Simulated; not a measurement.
InP (F-43m), computed twice by G0W0.

The structure is cubic, space group F-43m (No. 216). The conventional cell has a = 5.869 Å, b = 5.869 Å, c = 5.869 Å, α = 90.00°, β = 90.00°, γ = 90.00°. In has 4 P at 2.54 Å nearest. P has 4 In at 2.54 Å nearest. Farther neighbours are not listed.

```xyz
2
Lattice="0.0000 2.9343 2.9343 2.9343 0.0000 2.9343 2.9343 2.9343 0.0000" Properties=species:S:1:pos:R:3 pbc="T T T"
In    0.0000    0.0000    0.0000
P     1.4672    1.4672    1.4672
```

The cell and positions come from the Crystallography Open Database and are kept as given unless a step says otherwise.

The first (start PBE, 4×4×4 mesh, 324 empty bands, screening to 200 eV, PAW set soft_1 files; 1 × NVIDIA H100 80GB HBM3 (shared by 6 runs) with 3 threads of AMD EPYC 7R13 (Zen 3), shared host) gave, on its mesh: starting gap 0.68 eV, G0W0 gap 1.14 eV, RPA ε∞ (mean) 47.15, 15 s.

Q: The second changes empty bands from 324 to 53 and screening cutoff (eV) from 200.0 to 60. What does it give?

It gave: starting gap 0.68 eV, G0W0 gap 1.17 eV, RPA ε∞ (mean) 47.32, 6.9 s. The G0W0 gap moves by +0.03 eV, +0.00 eV from the start and +0.03 eV from the correction. Σc changes by +0.46 eV at the valence top and +0.49 eV at the conduction bottom, and Σx − Vxc between them by +0.00 eV.

Limits: not at the basis limit; mesh may overstate the screening; no spin-orbit coupling; coarse k mesh.

[Paths, hosts, dates, memory and timing lines, banners, echoed tables and standing remarks are left out of the program output.]

[Logs are printed without paths, hosts, clocks, repeated set-up lines and the standing remarks that a program may print on its own settings, such as how far it seeks lower states.]

[Runs of the session that timed out or met a known fault of the program may be left out.]

[Cells called generated may have been cut or substituted from an entry of the Crystallography Open Database or the Materials Project.]

[Hosts, paths, dates, database ids (printed as entryN), source tags and the programs' standing remarks are cut or masked in the printed files.]
